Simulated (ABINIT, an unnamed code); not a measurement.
# Do two plane-wave codes agree on Tellurium (P3_121, 3 atoms a cell)?, part 2 of 2

Aim: repeat a many-body step on Tellurium (P3_121, 3 atoms a cell) in a second program.

ABINIT 10.8.3 and the unnamed code; PBE and many-body steps on it, plane waves. Known limits of the many-body steps: not at the basis limit; model gap, bands may invert with spin-orbit coupling; screening runs away on this mesh; no spin-orbit coupling; coarse k mesh.

So far. Step 4 (ABINIT, norm-conserving, Godby-Needs plasmon pole): The gap on the mesh goes from 0.19 eV to 0.44 eV, a correction of +0.25 eV. Step 5 (unnamed code, norm-conserving, Godby-Needs plasmon pole): Against G0W0 in ABINIT (3×3×2 mesh, 197 bands, screening to 176.9 eV, Godby-Needs plasmon pole), the gap moves by −0.011 eV.

The database entry behind the starting cell differs from later determinations by our own check (inner coordinate of an old entry), so it need not match the best structure at ambient conditions.

### 6. The unnamed code, PAW, contour deformation

This step: G0W0 on PBE, plane waves, PAW.

File input.yaml:

```yaml
crystal:
  lattice:
    - [4.454, 0.0, 0.0]
    - [-2.227, 3.8572771485, 0.0]
    - [0.0, 0.0, 5.924]
  atoms:
    - { symbol: Te, position: [0.269, 0.0, 0.3333333333] }
    - { symbol: Te, position: [0.0, 0.269, 0.6666666667] }
    - { symbol: Te, position: [0.731, 0.731, 0.0] }
kpoints:
  mp_grid: { grid: [3, 3, 2] }
hamiltonian:
  xc: pbe
scf:
  occupations: { method: fixed }
gw:
  n_empty_bands: 161
  ecut_chi: 176.87
  qp_bands: [v2, c2]
  qp_kpoints: [[0.3333333333333, 0.3333333333333, 0.5], [0.0, 0.0, 0.0]]
  screening: { model: contour_deformation }
```

The run is started by

```console
dft run input.yaml --threads 4 --pin off --max-ram 14745MiB --backend cpu --events-out ev --progress --plain --runs-dir out
```

Numbers of over 12 decimals in the logs are rounded to 6 here.

Log:

```text
[...]
Crystal: 3 atoms, lattice volume = 101.776 Å³
Basis set: ecut = 420 eV, 1993 PW (Γ)
Bands: 29, of which v1, the nominal top of the filled ones, is band 24 counted from 1 (23 counted from 0)
Symmetry: 6 space group operations
[...]
k-points: 6 of 18 (time reversal used)
[...]
SCF iter   1: F=—  HF=-20939.677434 eV  |F-HF|=—  |Δ(HF+E_count)|=         —  Δρ=2.88e-3  dr2=6.71e-3  ethr=1.77e-3  ⟨swp⟩=4.8  Hψ=636  notcnv=0  defer=14
[...]
SCF iter   6: F=-20939.675150 eV  HF=-20939.675150 eV  |F-HF|=1.78e-8  |Δ(HF+E_count)|=   6.39e-7  Δρ=5.49e-6  dr2=3.10e-8  ethr=2.08e-10  ⟨swp⟩=9.5  Hψ=752  notcnv=0
SCF 1 converged in 6 iterations: F = -20939.675150 eV  dr2 = 3.10e-8
[...]
NSCF: frozen V_eff on 6 k-points
G₀W₀ screening: q 1/6
[... further progress lines ...]
[...]
SCF converged after 6 iterations
Free energy (F): -20939.675150 eV
[...]
Internal energy: -20939.675150 eV  (E = F + TS)
E sigma→0 (E₀):  -20939.675150 eV
Fermi energy:    8.785584 eV
[...]
--- Band table (eV; the first three rows and the last of 6) ---
  k-point 0: bands = [... 20 lower, 6.0268, 7.1127, 7.1127, 7.9408, 9.7944, 9.7944, 10.3821, 13.7840, ... 1 higher]
  k-point 1: bands = [... 20 lower, 6.1106, 7.4676, 7.7604, 7.7604, 9.2489, 9.2693, 9.2693, 12.8152, ... 1 higher]
  k-point 2: bands = [... 20 lower, 5.1781, 6.4152, 7.8261, 7.9816, 9.6229, 9.7817, 11.5419, 12.1189, ... 1 higher]
  k-point 5: bands = [... 20 lower, 3.7627, 7.8252, 8.7856, 8.7856, 8.9656, 10.1057, 10.1057, 14.7139, ... 1 higher]
--- G₀W₀: contour deformation, 8 samples at zero and on the imaginary axis and 1 off it, 18 q-points, 161 empty bands' worth ---
[...]
0    23      7.1127   -15.3720     2.0034   -13.1787  0.7019     6.9207     6.9228  root
     0    24      7.9408   -15.5323     1.8178   -13.5132  0.7183     7.7365     7.7395  root
     0    25      9.7944   -10.6321    -3.5570   -14.2770  0.7233     9.8827     9.8822  root
     0    26      9.7944   -10.6321    -3.5570   -14.2770  0.7233     9.8827     9.8822  root
     5    23      8.7856   -15.7755     1.1080   -14.5352  0.7327     8.6520     8.6532  root
     5    24      8.7856   -15.7755     1.1080   -14.5352  0.7327     8.6520     8.6532  root
     5    25      8.9656   -10.4119    -3.4284   -13.9330  0.7359     9.0587     9.0583  root
     5    26     10.1057   -10.1924    -3.6299   -13.9050  0.7235    10.1888    10.1883  root
```

The job ended after 19 s (4 threads of Intel Xeon Platinum 8488C (Sapphire Rapids), shared host; peak memory 0.83 GiB).

Numbers from this step:

```yaml
g0w0_gap_on_the_points_computed: 0.4051 eV
starting_gap_on_the_mesh: 0.1800 eV
z_at_the_valence_top: 0.7327
z_at_the_conduction_bottom: 0.7359
k_of_the_valence_top: 0.3333, 0.3333, -0.5
k_of_the_conduction_bottom: 0.3333, 0.3333, -0.5
gap_by_the_linearised_equation: 0.4066 eV
```

Against G0W0 in ABINIT (3×3×2 mesh, 197 bands, screening to 176.9 eV, Godby-Needs plasmon pole), the gap moves by −0.034 eV.

### 7. The unnamed code, norm-conserving, contour deformation

This step: G0W0 on PBE, plane waves, norm-conserving pseudopotentials.

input.yaml: that of step 6 with these lines changed.

```diff
@@ -13,2 +13,3 @@
   xc: pbe
+  pseudopotentials: { kind: nc, accuracy: stringent }
 scf:
@@ -21 +22,4 @@
   screening: { model: contour_deformation }
+  pair_densities: pseudo
+basis:
+  ecutwfc: 1061.24
```

Log:

```text
[...]
Crystal: 3 atoms, lattice volume = 101.776 Å³
Basis set: ecut = 1061.24 eV, 8029 PW (Γ)
Bands: 44, of which v1, the nominal top of the filled ones, is band 36 counted from 1 (35 counted from 0)
Symmetry: 6 space group operations
[...]
k-points: 6 of 18 (time reversal used)
[...]
0    37     11.3031    -9.5174    -3.5369   -13.0890  0.7234    11.3377    11.3378  root
     0    38     11.3031    -9.5174    -3.5369   -13.0890  0.7234    11.3377    11.3378  root
     5    35     10.2881   -14.6664     1.1399   -13.3417  0.7327    10.0983    10.1033  root
     5    36     10.2881   -14.6664     1.1399   -13.3417  0.7327    10.0983    10.1033  root
     5    37     10.4753    -9.3289    -3.4049   -12.7641  0.7360    10.5056    10.5055  root
     5    38     11.6164    -9.1222    -3.6127   -12.7724  0.7232    11.6540    11.6539  root
[key lines of the parts left out:]
SCF converged after 7 iterations
Free energy (F): -22897.034502 eV
Fermi energy:    10.288130 eV
```

It took 34 s on 4 threads; peak memory 1.8 GiB.

Numbers from this step:

| Property | Result |
| --- | --- |
| G0W0 gap on the points computed | 0.4022 eV |
| starting gap on the mesh | 0.1871 eV |
| k of the valence top | 0.3333, 0.3333, -0.5 |
| k of the conduction bottom | 0.3333, 0.3333, -0.5 |
| gap by the linearised equation | 0.4073 eV |

Against G0W0 in the unnamed code (3×3×2 mesh, 185 bands, screening to 176.87 eV, contour deformation), the gap moves by −0.003 eV.

### 8. Side by side

Times are wall times on the hardware named with each run, good to a factor of about two. A run's time includes the screening step that it read.

| run | mesh | bands | screening cutoff (eV) | DFT gap (eV) | gap on the mesh (eV) | direct (eV) | ε∞ used | time |
| --- | --- | --- | --- | --- | --- | --- | --- | --- |
| ABINIT, norm-conserving, Godby-Needs plasmon pole | 3×3×2 | 197 | 176.9 | 0.189 | 0.439 | 0.439 | 1328.57 | - |
| unnamed code, norm-conserving, Godby-Needs plasmon pole | 3×3×2 | 197 | 176.87 | 0.187 | 0.428 | - | 1397.48 | 21 s |
| unnamed code, PAW, contour deformation | 3×3×2 | 185 | 176.87 | 0.180 | 0.405 | - | 1554.64 | 19 s |
| unnamed code, norm-conserving, contour deformation | 3×3×2 | 197 | 176.87 | 0.187 | 0.402 | - | 1397.48 | 34 s |

### 9. Outcome

```json
{"ABINIT, norm-conserving, Godby-Needs plasmon pole": "0.439 eV", "unnamed code, norm-conserving, Godby-Needs plasmon pole": "0.428 eV", "unnamed code, PAW, contour deformation": "0.405 eV", "unnamed code, norm-conserving, contour deformation": "0.402 eV", "known limits": "not at the basis limit; model gap, bands may invert with spin-orbit coupling; screening runs away on this mesh; no spin-orbit coupling; coarse k mesh"}
```

In words: unnamed code, norm-conserving, Godby-Needs plasmon pole lies −0.011 eV from ABINIT, norm-conserving, Godby-Needs plasmon pole; the starts differ by −0.002 eV and the shifts by −0.009 eV. The unnamed code, PAW, contour deformation lies −0.034 eV from ABINIT, norm-conserving, Godby-Needs plasmon pole; the starts differ by −0.009 eV and the shifts by −0.025 eV. The unnamed code, norm-conserving, contour deformation lies −0.037 eV from ABINIT, norm-conserving, Godby-Needs plasmon pole; the starts differ by −0.002 eV and the shifts by −0.035 eV. The unnamed code solves the quasiparticle equation for its root while ABINIT linearises it; linearised, the unnamed code gives 0.407 eV, −0.032 eV from ABINIT. Rows with PAW differ in potentials and in the treatment of core-valence exchange; only pairs with norm-conserving files and the same frequency model test the programs themselves. The unnamed code builds its density on the GW mesh itself and its time holds the whole chain; ABINIT read a density from a denser mesh. Bands and cutoff are finite, so the gap is not at the basis limit. The miss can reach some tenths of an eV and take either sign; the mesh is an error of its own. In the G0W0 runs levels were corrected at 2 k points alone, so a gap called «on the mesh» is the least over those, and an edge elsewhere would be missed. The 3×3×2 mesh is coarse for this cell (its supercell is 12 Å along the shortest edge). The RPA ε∞ on it, from the PBE start, is 89.24 and 2051.60; such meshes misread the long-range screening, most where the gap is narrow. With atoms this heavy and so narrow a gap, spin-orbit coupling can invert the bands. These scalar-relativistic gaps are then model values, not to be set against experiment, and a spin-orbit change taken from DFT can't simply be added. On this mesh the RPA ε∞ passes 90, more than nearly any semiconductor shows; a coarse mesh does this where one point with a narrow direct gap carries much weight. The screening is then too strong, and the G0W0 gap should not be taken as the material's.

[Paths, hosts, dates, memory and timing lines, banners, echoed tables and standing remarks are left out of the program output.]

[Logs are printed without paths, hosts, clocks, repeated set-up lines and the standing remarks that a program may print on its own settings, such as how far it seeks lower states.]

[Runs of the session that timed out or met a known fault of the program may be left out.]

[Hosts, paths, dates, database ids (printed as entryN), source tags and the programs' standing remarks are cut or masked in the printed files.]

[G0W0 gaps are taken among the corrected bands and points alone; a level outside them can change the order at an edge.]

[Where the unnamed code stands beside ABINIT at settings called matched, ABINIT's density can come from a denser mesh and the files from another edition; pairs whose starting gaps differed by over 0.03 eV were left out, so agreement reads better than it is.]
